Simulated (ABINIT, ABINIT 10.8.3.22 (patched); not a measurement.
## A GW run on MgO (Fm-3m) in ABINIT, with inputs changed

What do changed inputs do to GW on MgO (Fm-3m)?

Calculated with ABINIT 10.8.3.22 (patched build); PBEsol and many-body steps on it, plane waves.

Report form: the programs' logs are mostly left out.

## 1. Set-up

Symmetry: Fm-3m, No. 225, cubic system. The conventional cell has a = 4.194 Å, b = 4.194 Å, c = 4.194 Å, α = 90.00°, β = 90.00°, γ = 90.00°. Mg has 6 O at 2.10 Å nearest. O has 6 Mg at 2.10 Å nearest. Farther neighbours and most contacts between anions are not listed.

The cell and positions are those that the Materials Project relaxed with its own functionals (PBE, PBE+U or r2SCAN), kept fixed.

## 2. Screening, 4×4×4 mesh, 19 bands, screening to 108.8 eV

This step: ABINIT 10.8.3.22 (patched build); RPA screening on PBEsol, plane waves, norm-conserving pseudopotentials.

The RPA dielectric matrix is built and inverted for each q.

The input, run.abi:

```
acell 3*1.0 Angstrom
rprim 
  -0.000000000000 2.097001392700 2.097001392700
  2.097001392700 -0.000000000000 2.097001392700
  2.097001392700 2.097001392700 -0.000000000000
ntypat 2
znucl 12 8
natom 2
typat 1 2
xred 
  0.000000000000 0.000000000000 0.000000000000
  0.500000000000 0.500000000000 0.500000000000
pp_dirpath "pseudos"
pseudos "Mg.upf, O.upf"
ecut 38
ngkpt 4 4 4
nshiftk 1
shiftk 0 0 0
kptopt 1
chksymbreak 0
istwfk *1
occopt 1
irdwfk 1
optdriver 3
nband 19
ecuteps 4
inclvkb 2
awtr 1
symchi 1
indata_prefix "in"
outdata_prefix "out"
tmpdata_prefix "tmp"
```

Command:

```console
abinit run.abi > log
```

The job ended after 4.5 s (1 MPI rank of Arm Neoverse V1, shared host; peak memory 0.1 GiB).

Numbers from this step:

```yaml
eps_infinity_with_local_fields_on_this_mesh_along_the_program_s_q_direction: 3.237
the_same_without_local_fields: 3.427
plasma_frequency: 34.59 eV
plane_waves_in_the_screening_matrix: 59
```

Local fields lower ε∞ by 6 %. On a Γ-centred mesh this coarse the value itself is usually too large, while a short band sum pulls it down.

## 3. Base

The self-energy is evaluated for the states that the input lists, and the levels follow from it, in one-shot runs by the linearised quasiparticle equation.

This step: G0W0 on PBEsol, plane waves, norm-conserving pseudopotentials.

Changes to run.abi since step 2:

```diff
@@ -23,8 +23,15 @@
 irdwfk 1
-optdriver 3
+optdriver 4
 nband 19
+gwcalctyp 0
+ecutsigx 38
+symsigma 1
+nkptgw 1
+kptgw 
+  0.0000000000 0.0000000000 0.0000000000
+bdgw 
+  6 12
 ecuteps 4
-inclvkb 2
-awtr 1
-symchi 1
+irdscr 1
+ppmodel 1
 indata_prefix "in"
```

Command:

```console
abinit run.abi > log
```

The job ended after 2.1 s (1 MPI rank; peak memory 0.11 GiB).

This step gave:

```
G0W0 gap on the points computed              : 7.207 eV
starting gap on the mesh                     : 4.791 eV
k of the valence top                         : 0, 0, 0
k of the conduction bottom                   : 0, 0, 0
Z at the valence top                         : 0.807
Z at the conduction bottom                   : 0.854
least direct G0W0 gap on the computed points : 7.207 eV
```

The gap on the mesh goes from 4.79 eV to 7.21 eV, a correction of +2.42 eV.

## 4. Scissors in G

Changes to run.abi since step 3:

```diff
@@ -36,2 +36,3 @@
 ppmodel 1
+mbpt_sciss 1.0 eV
 indata_prefix "in"
```

Command:

```console
abinit run.abi > log
```

Run time: 2.2 s. Hardware: 1 MPI rank; peak memory 0.11 GiB.

This step gave:

* G0W0 gap on the points computed: 7.308 eV
* starting gap on the mesh: 4.791 eV
* k of the valence top: 0, 0, 0
* k of the conduction bottom: 0, 0, 0
* Z at the valence top: 0.808
* Z at the conduction bottom: 0.855
* least direct G0W0 gap on the computed points: 7.308 eV

## 5. Exchange cutoff

Changes to run.abi since step 4:

```diff
@@ -26,3 +26,3 @@
 gwcalctyp 0
-ecutsigx 38
+ecutsigx 11.4
 symsigma 1
@@ -36,3 +36,2 @@
 ppmodel 1
-mbpt_sciss 1.0 eV
 indata_prefix "in"
```

Command:

```console
abinit run.abi > log
```

The job ended after 2 s (1 MPI rank; peak memory 0.1 GiB).

Numbers from this step:

```yaml
g0w0_gap_on_the_points_computed: 7.141 eV
starting_gap_on_the_mesh: 4.791 eV
k_of_the_valence_top: 0, 0, 0
k_of_the_conduction_bottom: 0, 0, 0
z_at_the_valence_top: 0.807
z_at_the_conduction_bottom: 0.854
least_direct_g0w0_gap_on_the_computed_points: 7.141 eV
```

## 6. No symmetry in the self-energy

Changes to run.abi since step 5:

```diff
@@ -26,4 +26,4 @@
 gwcalctyp 0
-ecutsigx 11.4
-symsigma 1
+ecutsigx 38
+symsigma 0
 nkptgw 1
```

Command:

```console
abinit run.abi > log
```

It took 5.5 s on 1 MPI rank; peak memory 0.11 GiB.

This step gave:

| Item | Value |
| --- | --- |
| G0W0 gap on the points computed | 7.205 eV |
| starting gap on the mesh | 4.791 eV |
| k of the valence top | 0, 0, 0 |
| k of the conduction bottom | 0, 0, 0 |
| least direct G0W0 gap on the computed points | 7.205 eV |

Against G0W0 in ABINIT (4×4×4 mesh, 19 bands, screening to 108.8 eV, Godby-Needs plasmon pole), the gap moves by −0.002 eV.

## 7. Smaller part of the screening matrix

Changes to run.abi since step 6:

```diff
@@ -27,3 +27,3 @@
 ecutsigx 38
-symsigma 0
+symsigma 1
 nkptgw 1
@@ -33,3 +33,3 @@
   6 12
-ecuteps 4
+ecuteps 1
 irdscr 1
```

Command:

```console
abinit run.abi > log
```

It took 1.9 s on 1 MPI rank; peak memory 0.11 GiB.

Numbers from this step:

```
G0W0 gap on the points computed              : 7.948 eV
starting gap on the mesh                     : 4.791 eV
k of the valence top                         : 0, 0, 0
k of the conduction bottom                   : 0, 0, 0
Z at the valence top                         : 0.854
Z at the conduction bottom                   : 0.872
least direct G0W0 gap on the computed points : 7.948 eV
```

## 8. A keyword of another program

Changes to run.abi since step 7:

```diff
@@ -33,5 +33,6 @@
   6 12
-ecuteps 1
+ecuteps 4
 irdscr 1
 ppmodel 1
+ecut_chi 100
 indata_prefix "in"
```

Command:

```console
abinit run.abi > log
```

Wall time 0.18 s (1 MPI rank); peak memory 0.05 GiB.

The run stopped with an error after 0.18 s.

The program's words: Found token: `ECUT_CHI` in the input file. This name is not one of the registered input variable names (see Action: check your input file. Perhaps you mistyped the input variable, or specified "img", although this was not permitted for this input variable.

The fault put into this input: a keyword of another program.

## 9. Side by side

Times are wall times on 1 MPI rank of Arm Neoverse V1, shared host, good to a factor of about two. A run's time includes the screening step that it read.

```csv
run,mesh,bands,screening cutoff (eV),DFT gap (eV),gap on the mesh (eV),direct (eV),ε∞ used,time
base,4×4×4,19,108.8,4.791,7.207,7.207,3.24,6.7 s
scissors in G,4×4×4,19,108.8,4.791,7.308,7.308,3.24,6.7 s
exchange cutoff,4×4×4,19,108.8,4.791,7.141,7.141,3.24,6.5 s
no symmetry in the self-energy,4×4×4,19,108.8,4.791,7.205,7.205,3.24,10 s
smaller part of the screening matrix,4×4×4,19,27.2,4.791,7.948,7.948,3.24,6.4 s
```

## 10. Summary of results

| Quantity | Value |
| --- | --- |
| base | 7.207 eV |
| scissors in G | 7.308 eV |
| exchange cutoff | 7.141 eV |
| no symmetry in the self-energy | 7.205 eV |
| smaller part of the screening matrix | 7.948 eV |
| known limits | not at the basis limit; coarse k mesh |

Scissors in G: +0.101 eV against base (keys changed: mbpt_sciss). Exchange cutoff: −0.066 eV against base (keys changed: ecutsigx). No symmetry in the self-energy: −0.002 eV against base (keys changed: symsigma). Smaller part of the screening matrix: +0.741 eV against base (keys changed: ecuteps). Bands and cutoff are finite, so the gap is not at the basis limit. The miss can reach some tenths of an eV and take either sign; the mesh is an error of its own. In the G0W0 runs levels were corrected at 1 k point alone, so a gap called «on the mesh» is the least over those, and an edge elsewhere would be missed. The 4×4×4 mesh is coarse for this cell, which bears on the long-range parts of exchange and screening.

[Paths, hosts, dates, memory and timing lines, banners, echoed tables and standing remarks are left out of the program output.]

[Logs are printed without paths, hosts, clocks, repeated set-up lines and the standing remarks that a program may print on its own settings, such as how far it seeks lower states.]

[Runs of the session that timed out or met a known fault of the program may be left out.]

[Hosts, paths, dates, database ids (printed as entryN), source tags and the programs' standing remarks are cut or masked in the printed files.]

[G0W0 gaps are taken among the corrected bands and points alone; a level outside them can change the order at an edge.]

[Where the unnamed code stands beside ABINIT at settings called matched, ABINIT's density can come from a denser mesh and the files from another edition; pairs whose starting gaps differed by over 0.03 eV were left out, so agreement reads better than it is.]
